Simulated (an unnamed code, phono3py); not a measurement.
Entries from a set of simulations; values are calculated unless marked as measured.

**KBr (Fm-3m): solver, mesh and scattering choices in phono3py**

Symmetry: Fm-3m, No. 225, cubic system. Conventional cell: a = 6.372 Å, b = 6.372 Å, c = 6.372 Å, α = 90.00°, β = 90.00°, γ = 90.00°. Nearest to K lie 6 Br at 3.19 Å. Br has 6 K at 3.19 Å nearest. Farther neighbours and most contacts between anions are not listed.

```xyz
2
Lattice="0.0000 3.1858 3.1858 3.1858 0.0000 3.1858 3.1858 3.1858 0.0000" Properties=species:S:1:pos:R:3 pbc="T T T"
K     0.0000    0.0000    0.0000
Br    3.1858    3.1858    3.1858
```

| Property | Result |
| --- | --- |
| method | DFT LDA, scalar-relativistic, plane waves, PAW; phono3py on the unnamed code's force constants (and 1 further level or step) |
| program | phono3py 4.10.0 and the unnamed code |
| settings of one run | third order supercell 3×3×3, 6×6×6 supercell, pair cutoff 4.655 Å, dipole term on, q-mesh of the transport sums 17×17×17, isotopes natural, solver RTA, delta function tetrahedron |
| cost | 21 runs, 14 min in all on 16 threads of Arm Neoverse N1, shared host (the runs of this entry) |
| notes | The last step of the mesh series (25 to 31) moves κ at 300 K by +0.3 %, while the coarsest mesh gives 47 % of the densest value. A measured thermal conductivity near room temperature is 3.4 W/m/K (arXiv:1611.05714); the calculated 5.44 W/m/K differs by +60 %. The relaxed cell is 10 % smaller in volume than the database cell, which stiffens most phonons and usually raises κ; no run here tested that. Four-phonon, defect and boundary scattering, which are left out, would lower the calculated value; thermal expansion is left out too. |
| κ at 300 K, RTA, natural isotopes, mesh 17×17×17 | 5.11 W/m/K |
| κ at 300 K, RTA, pure, mesh 17×17×17 | 5.17 W/m/K |
| κ at 300 K, LBTE, mesh 17×17×17 | 5.44 W/m/K |
| κ at 300 K, with coherences, mesh 17×17×17 | 5.17 W/m/K |
| κ at 300 K, no dipole term, mesh 17×17×17 | 5.11 W/m/K |

On these constants κ of KBr at 300 K is 5.11 W/(m K) in the base run, by relaxation time; smearing and coherences move that between 4.74 and 5.17. The full solution gives 5.44 W/(m K) (phono3py, mesh 17×17×17). On the same constants and mesh the unnamed code's figure, which includes its coherence part, and phono3py's, which doesn't, differ by up to 2.6 %; with phono3py's own coherence part added, which is defined differently, the largest difference is 0.19 %.

[Logs are printed without paths, hosts, clocks, repeated set-up lines and the standing remarks that a program may print on its own settings, such as how far it seeks lower states.]

[Hosts, paths, dates, database ids (printed as entryN), source tags and the programs' standing remarks are cut or masked in the printed files.]

[A step with changed settings may run another functional than the one named; its input shows which.]
